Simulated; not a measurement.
# In2Te5 (layers cut from the bulk crystal): band gap by G0W0 on PBEsol, part 2 of 2

How far does one-shot GW move the PBEsol gap of In2Te5 (layers cut from the bulk crystal)?

PBEsol, then G0W0 on it, plane waves, PAW. Known limits of the many-body steps: not at the basis limit; coarse mesh for a sheet; no spin-orbit coupling.

So far. Step 3 (Bands along the symmetry lines): The gap is indirect, with the least direct gap 0.26 eV higher.

### Step 4. The quasiparticle correction

G0W0 replaces the xc potential by the self-energy, built once from these orbitals. Only a window of levels is corrected, while the sums run over the empty bands that the input names. This step takes PAW set soft_1 files.

This step: G0W0 on PBEsol, plane waves, PAW; PAW set soft_1.

Contents of input.yaml:

```yaml
crystal:
  lattice:
    - [4.228487683, -0.0116396108, 0.0]
    - [2.0885094771, 8.0144874126, 0.0]
    - [0.0, 0.0, 31.5]
  atoms:
    - { symbol: Te, position: [0.7840247173, 0.4488648215, 0.4339600375] }
    - { symbol: Te, position: [0.0182698143, 0.9879904907, 0.4453697112] }
    - { symbol: In, position: [0.6253592229, 0.7675202704, 0.4641463237] }
    - { symbol: Te, position: [0.31490829, 0.3883867409, 0.4999985192] }
    - { symbol: In, position: [0.0046794644, 0.0093588637, 0.535814166] }
    - { symbol: Te, position: [0.6116453762, 0.7889277517, 0.5545930285] }
    - { symbol: Te, position: [0.8456464348, 0.3279362512, 0.5660399625] }
  periodic: [true, true, false]
kpoints:
  mp_grid: { grid: [4, 2, 1] }
hamiltonian:
  xc: pbesol
  pseudopotentials: { kind: paw, paw: { folder: soft_1 }, xc_functional: pbe }
scf:
  occupations: { method: fixed }
  convergence: { dr2_threshold: 1.0e-10 }
gw:
  n_empty_bands: 857
  ecut_chi: 50.0
  qp_bands: [v2, c2]
  qp_kpoints: band_edges
  screening: { model: contour_deformation }
```

Command:

```console
$ dft run input.yaml --threads 8 --pin off --max-ram 17510MiB --backend cpu --events-out ev --progress --plain --runs-dir out
```

Numbers of over 12 decimals in the logs are rounded to 6 here.

The program printed:

```text
[...]
Crystal: 7 atoms, lattice volume = 1068.274 Å³
Basis set: ecut = 420 eV, 20775 PW (Γ)
Bands: 64, of which v1, the nominal top of the filled ones, is band 53 counted from 1 (52 counted from 0)
Symmetry: 1 space group operations
[...]
k-points: 6 of 8 (time reversal used)
[...]
SCF iter  14: F=-45559.877808 eV  HF=-45559.877808 eV  |F-HF|=8.73e-11  |Δ(HF+E_count)|=  1.02e-10  Δρ=4.59e-8  dr2=8.37e-11  ethr=1.00e-12  ⟨swp⟩=26.8  Hψ=2208  notcnv=0
SCF 1 converged in 14 iterations: F = -45559.877808 eV  dr2 = 8.37e-11
[...]
G₀W₀ screening: q 1/6
[... further progress lines ...]
[...]
SCF converged after 14 iterations
Free energy (F): -45559.877808 eV
[...]
Internal energy: -45559.877808 eV  (E = F + TS)
E sigma→0 (E₀):  -45559.877808 eV
Fermi energy:    -4.916442 eV
[...]
--- Band table (eV; the first three rows and the last of 6) ---
  k-point 0: bands = [... 49 lower, -5.6058, -5.4620, -5.4466, -5.1740, -3.8417, -3.5570, -3.4239, -2.8324, ... 7 higher]
  k-point 1: bands = [... 49 lower, -5.8530, -5.7436, -5.1935, -4.9164, -3.5580, -3.2909, -2.8449, -2.3006, ... 7 higher]
  k-point 2: bands = [... 49 lower, -6.1152, -5.7976, -5.3562, -5.2231, -3.2462, -3.0087, -2.7580, -2.3037, ... 7 higher]
  k-point 5: bands = [... 49 lower, -6.4587, -6.0210, -5.9436, -5.7875, -3.3811, -2.9526, -2.6954, -2.0940, ... 7 higher]
  ° read free of the cell's end (the report's vacuum.weakly_bound_levels)
--- G₀W₀: contour deformation, 7 samples at zero and on the imaginary axis and 1 off it, 8 q-points, 857 empty bands' worth ---
  eigenvalues of the whole cell's RPA ε∞ on this k-mesh (on a slab, of 1 + 4πα/V) = 1.1913, 3.6839, 4.9787; static W/v taken at q = 0 is 0.439870
  gw.qp_kpoints: band_edges: 6 of 6 stored k-points solved, in 1 pass; an edge of the gap read off the rows below is read off those points alone
    ik  band        ε_KS         Σx   Σc(E_QP)       V_xc       Z   E_QP_lin       E_QP  E_QP is
     0    52     -5.4466   -15.4420     1.3254   -13.9599  0.7035    -5.6043    -5.6033  root
     0    53     -5.1740   -15.5866     1.3371   -14.0347  0.7177    -5.3906    -5.3887  root
     0    54     -3.8417    -9.6204    -2.7485   -12.9208  0.7298    -3.2779    -3.2899  root
     0    55     -3.5570    -9.2213    -3.1623   -13.0268  0.7399    -2.8965    -2.9137  root
     1    52     -5.1935   -16.0035     1.2968   -14.5448  0.7137    -5.3564    -5.3554  root
     1    53     -4.9164   -15.5908     1.5201   -13.8242  0.7166    -5.1653    -5.1630  root
     1    54     -3.5580    -9.7981    -2.8027   -13.1654  0.7235    -2.9788    -2.9934  root
     1    55     -3.2909    -9.2503    -3.2510   -13.1483  0.7344    -2.6247    -2.6440  root
     2    52     -5.3562   -15.4864     1.5491   -13.6894  0.7126    -5.6067    -5.6042  root
     2    53     -5.2231   -15.0250     1.1004   -13.7933  0.7081    -5.3550    -5.3543  root
     2    54     -3.2462    -9.6488    -3.1633   -13.4630  0.7281    -2.5759    -2.5954  root
     2    55     -3.0087    -9.7327    -2.8489   -13.1389  0.7219    -2.4366    -2.4514  root
     3    52     -5.7396   -14.9842     1.6865   -13.0124  0.7020    -6.0298    -6.0248  root
     3    53     -5.1886   -14.9182     1.0410   -13.7549  0.7080    -5.3114    -5.3108  root
     3    54     -3.1109    -9.4272    -2.9003   -12.8836  0.7255    -2.5409    -2.5549  root
     3    55     -2.7332    -9.3916    -3.1823   -13.1965  0.7230    -2.0910    -2.1107  root
     4    52     -5.9485   -14.8999     1.4961   -13.2006  0.6952    -6.1536    -6.1517  root
     4    53     -5.7826   -14.9150     1.4114   -13.2936  0.7025    -5.9945    -5.9926  root
     4    54     -3.3538    -8.9962    -3.2121   -12.8093  0.7329    -2.7374    -2.7528  root
     4    55     -2.9330    -9.3320    -3.0659   -12.9862  0.7262    -2.3283    -2.3447  root
     5    52     -5.9436   -14.8895     1.4912   -13.1948  0.6952    -6.1490    -6.1471  root
     5    53     -5.7875   -14.8935     1.3863   -13.2994  0.7033    -5.9972    -5.9954  root
     5    54     -3.3811    -8.9980    -3.1709   -12.7643  0.7342    -2.7711    -2.7858  root
     5    55     -2.9526    -9.3776    -3.0643   -13.0369  0.7271    -2.3411    -2.3576  root
```

Elapsed: 14 min, on 8 threads of Arm Neoverse V1, shared host; peak memory 12 GiB; 1.6 h of CPU time.

This step gave:

- bands summed: 910
- plane waves in the screening matrix: 875
- q-points in the mesh: 8
- G0W0 gap on the mesh: 1.873 eV
- k of the valence top: 0, -0.5, 0
- k of the conduction bottom: 0, 0, 0
- starting gap on the mesh: 1.075 eV
- Z at the valence top: 0.7166
- Z at the conduction bottom: 0.7298
- least direct G0W0 gap on the computed points: 2.099 eV

The gap on the mesh goes from 1.07 eV to 1.87 eV, a correction of +0.80 eV. Between the two edge states, bare exchange in place of the xc potential would open the gap by 5.07 eV, and correlation takes back 4.27 eV.

Limits: finite bands, cutoff and mesh; coarse mesh for a sheet; no spin-orbit coupling. v1 is the top filled band, c1 the lowest empty one. Levels before and after the correction, in eV, zero at the valence-band top of each column:

```tsv
	conduction bottom	valence top
Kohn-Sham	1.07	0.00
G0W0	1.87	0.00
```

```tsv
	level	occupation	energy (eV)
Kohn-Sham	Γ v2	2	-0.530
Kohn-Sham	Γ v1	2	-0.258
Kohn-Sham	Γ c1	0	1.075
Kohn-Sham	Γ c2	0	1.359
Kohn-Sham	(0 -0.5 0) v2	2	-0.277
Kohn-Sham	(0 -0.5 0) v1	2	0.000
Kohn-Sham	(0 -0.5 0) c1	0	1.358
Kohn-Sham	(0 -0.5 0) c2	0	1.626
G0W0	Γ v2	2	-0.440
G0W0	Γ v1	2	-0.226
G0W0	Γ c1	0	1.873
G0W0	Γ c2	0	2.249
G0W0	(0 -0.5 0) v2	2	-0.192
G0W0	(0 -0.5 0) v1	2	0.000
G0W0	(0 -0.5 0) c1	0	2.170
G0W0	(0 -0.5 0) c2	0	2.519
```

How the two edges are built up, in eV (the quasiparticle level is the starting level plus Σx plus Σc less Vxc):

```tsv
run	edge	start	Σx	Σc	Vxc	Z	QP
G0W0	valence top	-4.92	-15.59	1.52	-13.82	0.72	-5.16
G0W0	conduction bottom	-3.84	-9.62	-2.75	-12.92	0.73	-3.29
```

### Step 5. Spin-orbit coupling

The many-body steps leave out spin-orbit coupling, so its effect is taken from a two-component run, with twice the bands.

This step: DFT, PBEsol with spin-orbit coupling, plane waves, PAW; PAW set soft_1.

input.yaml: that of step 4 with these lines changed.

```diff
@@ -15,14 +15,18 @@
 kpoints:
-  mp_grid: { grid: [4, 2, 1] }
+  mp_grid: { grid: [6, 2, 1] }
+  band_path:
+    path: [[0.0, 0.0, 0.0], [0.5, 0.0, 0.0], [0.5, 0.5, 0.0], [0.0, 0.5, 0.0]]
+    npoints: 1
 hamiltonian:
   xc: pbesol
-  pseudopotentials: { kind: paw, paw: { folder: soft_1 }, xc_functional: pbe }
+  pseudopotentials: { kind: paw_fr, paw: { folder: soft_1 }, xc_functional: pbe }
 scf:
-  occupations: { method: fixed }
-  convergence: { dr2_threshold: 1.0e-10 }
-gw:
-  n_empty_bands: 857
-  ecut_chi: 50.0
-  qp_bands: [v2, c2]
-  qp_kpoints: band_edges
-  screening: { model: contour_deformation }
+  occupations: { method: fermi_dirac, width: 0.02 }
+  n_extra_bands: 12
+magnetization:
+  noncollinear: true
+  spin_orbit: true
+output:
+  eigenvalues: true
+  forces: true
+  stress: true
```

The program printed:

```text
[...]
non-collinear run that drives no moment, with spin-orbit: no starting moment large enough to seed its density (crystal.atoms[].spin), no starting occupations that ask for one, no magnetisation constraint and no magnetic field, so the semilocal B_xc is pinned to zero
Crystal: 7 atoms, lattice volume = 1068.274 Å³
Basis set: ecut = 420 eV, 20775 PW (Γ), exchange–correlation on 60×120×432 points (8 copies of the dense FFT grid, shifted against one another)
Bands: 118, of which v1, the nominal top of the filled ones, is band 106 counted from 1 (105 counted from 0)
Symmetry: 1 space group operations + 1 with time reversal
[...]
k-points: 8 of 12 (time reversal used)
Projection manifold: j_resolved (fully-relativistic pseudo-atomic orbitals)
[...]
SCF iter   1: F=—  HF=-45577.296162 eV  |F-HF|=—  |Δ(HF+E_count)|=         —  Δρ=9.25e-3  dr2=1.21e0  dr2_m=0.00e0 (ungated)  ethr=1.14e-3  |M|=0.00e0 ∫|m|=0.00e0 μB  |m|>n=0.0e0 m-floor=0.0e0 τ_xc=0.0e0  β_m=0.30  ⟨swp⟩=2.0  Hψ=7036  notcnv=0
[...]
spin=Noncollinear: Resta preconditioning applied to the charge; magnetization (m_x, m_y, m_z) channels mix plain (no charge-response kernel on spin).
SCF iter   2: F=—  HF=-45577.042707 eV  |F-HF|=—  |Δ(HF+E_count)|=   2.53e-1  Δρ=6.26e-3  dr2=4.48e-1  dr2_m=0.00e0 (ungated)  ethr=1.14e-3  |M|=0.00e0 ∫|m|=0.00e0 μB  |m|>n=0.0e0 m-floor=0.0e0 τ_xc=0.0e0  β_m=0.52  ⟨swp⟩=2.9  Hψ=1419  notcnv=0
[...]
site 1: m = (+0.0000, +0.0000, +0.0000) μB, |m| = 0.0000 μB  (R = 1.16 Å)
  site 2: m = (+0.0000, +0.0000, +0.0000) μB, |m| = 0.0000 μB  (R = 1.12 Å)
  site 3: m = (+0.0000, +0.0000, +0.0000) μB, |m| = 0.0000 μB  (R = 1.24 Å)
  site 4: m = (+0.0000, +0.0000, +0.0000) μB, |m| = 0.0000 μB  (R = 1.12 Å)
  site 5: m = (+0.0000, +0.0000, +0.0000) μB, |m| = 0.0000 μB  (R = 1.16 Å)
  site 6: m = (+0.0000, +0.0000, +0.0000) μB, |m| = 0.0000 μB  (R = 1.12 Å)
Free energy (F): -45576.954366 eV
[...]
Internal energy: -45576.954366 eV  (E = F + TS)
E sigma→0 (E₀):  -45576.954366 eV
Fermi energy:    -4.387019 eV
[...]
--- Forces (eV/Å), atoms counted from 1 ---
  atom   1  Te    -0.00072558     0.00165282    -0.12080419
  atom   2  Te     0.00205365     0.01794412    -0.06794157
  atom   3  In    -0.00122274    -0.00792747    -0.03359042
  atom   4  Te     0.00000803     0.00089675     0.00028908
  atom   5  In    -0.00045044     0.00805539     0.03380263
  atom   6  Te    -0.00067154    -0.01975747     0.06786881
  atom   7  Te     0.00100932    -0.00091895     0.12038619
  max |Σ_I F_I| component: 5.48e-5 eV/Å
--- 2D stress c σ (N/m, compression-positive) ---
        0.920254      -0.000019       0.000000
       -0.000019       0.886092       0.000000
        0.000000       0.000000       0.000000
  P = ½ c Tr σ = 0.9032 N/m
--- Band table (eV; the first three rows and the last of 8) ---
  k-point 0: bands = [... 102 lower, -5.2330, -5.2330, -5.1098, -5.1098, -3.8775, -3.8775, -3.5580, -3.5580, ... 8 higher]
  k-point 1: bands = [... 102 lower, -5.1042, -5.1042, -4.8967, -4.8967, -3.6858, -3.6858, -3.3118, -3.3118, ... 8 higher]
  k-point 2: bands = [... 102 lower, -5.2200, -5.2194, -5.0121, -5.0115, -3.4748, -3.4744, -3.2642, -3.2640, ... 8 higher]
  k-point 7: bands = [... 102 lower, -6.0167, -6.0167, -5.6428, -5.6428, -3.3932, -3.3932, -3.0200, -3.0200, ... 8 higher]
[key lines of the parts left out:]
SCF converged after 11 iterations
Magnetization: |M| = 0.0000 μB,  M = (+0.0000, +0.0000, +0.0000) μB
```

Wall time 2 min (8 threads); peak memory 12 GiB.

Numbers from this step:

- gap: 1.019 eV
- valence top at: Y
- conduction bottom at: Γ
- least direct gap: 1.211 eV
- cell height: 31.50 Å
- thickness between outer atoms: 4.161 Å
- ionisation potential (top face): 4.897 eV
- electron affinity (top face): 3.878 eV

The gap stands −0.05 eV against PBEsol.

With spin-orbit coupling the PBEsol gap goes from 1.071 eV to 1.019 eV, a change of −0.052 eV, read at the same corners and edge points and on the mesh. Added to the G0W0 gap, 1.873 eV, it gives 1.821 eV.

### Step 6. What came out

```
PBEsol gap                 : 1.07 eV, indirect
G0W0 gap on the mesh       : 1.87 eV, from k = (0.000, -0.500, 0.000) to k = Γ
with the spin-orbit change : 1.82 eV
GW settings                : 4×2×1 mesh, 857 empty bands, screening to 50 eV, PAW set soft_1 files
known limits               : not at the basis limit; coarse mesh for a sheet
```

The correction moves the gap on the mesh from 1.07 eV to 1.87 eV (+0.80 eV): the valence edge shifts by −0.25 eV and the conduction edge by +0.55 eV on the run's own scale; in a sheet such absolute shifts are far from their band limit. Z is 0.72 and 0.73 at the edges, as usual for well-defined quasiparticles. The GW step took 14 min, about 28 times the 29 s of the PBEsol step. The run is at finite bands, cutoff and mesh; with a second rung (412 bands and 28 eV gave 1.85 eV, 910 bands and 50 eV 1.87 eV), a line in one over the bands estimates the limit at 1.89 eV on this mesh. The mesh in the plane is coarse for a sheet; gap and any exciton binding can still move on denser ones.

[Paths, hosts, dates, memory and timing lines, banners, echoed tables and standing remarks are left out of the program output.]

[Logs are printed without paths, hosts, clocks, repeated set-up lines and the standing remarks that a program may print on its own settings, such as how far it seeks lower states.]

[Runs of the session that timed out or met a known fault of the program may be left out.]

[Cells called generated may have been cut or substituted from an entry of the Crystallography Open Database or the Materials Project.]

[Hosts, paths, dates, database ids (printed as entryN), source tags and the programs' standing remarks are cut or masked in the printed files.]
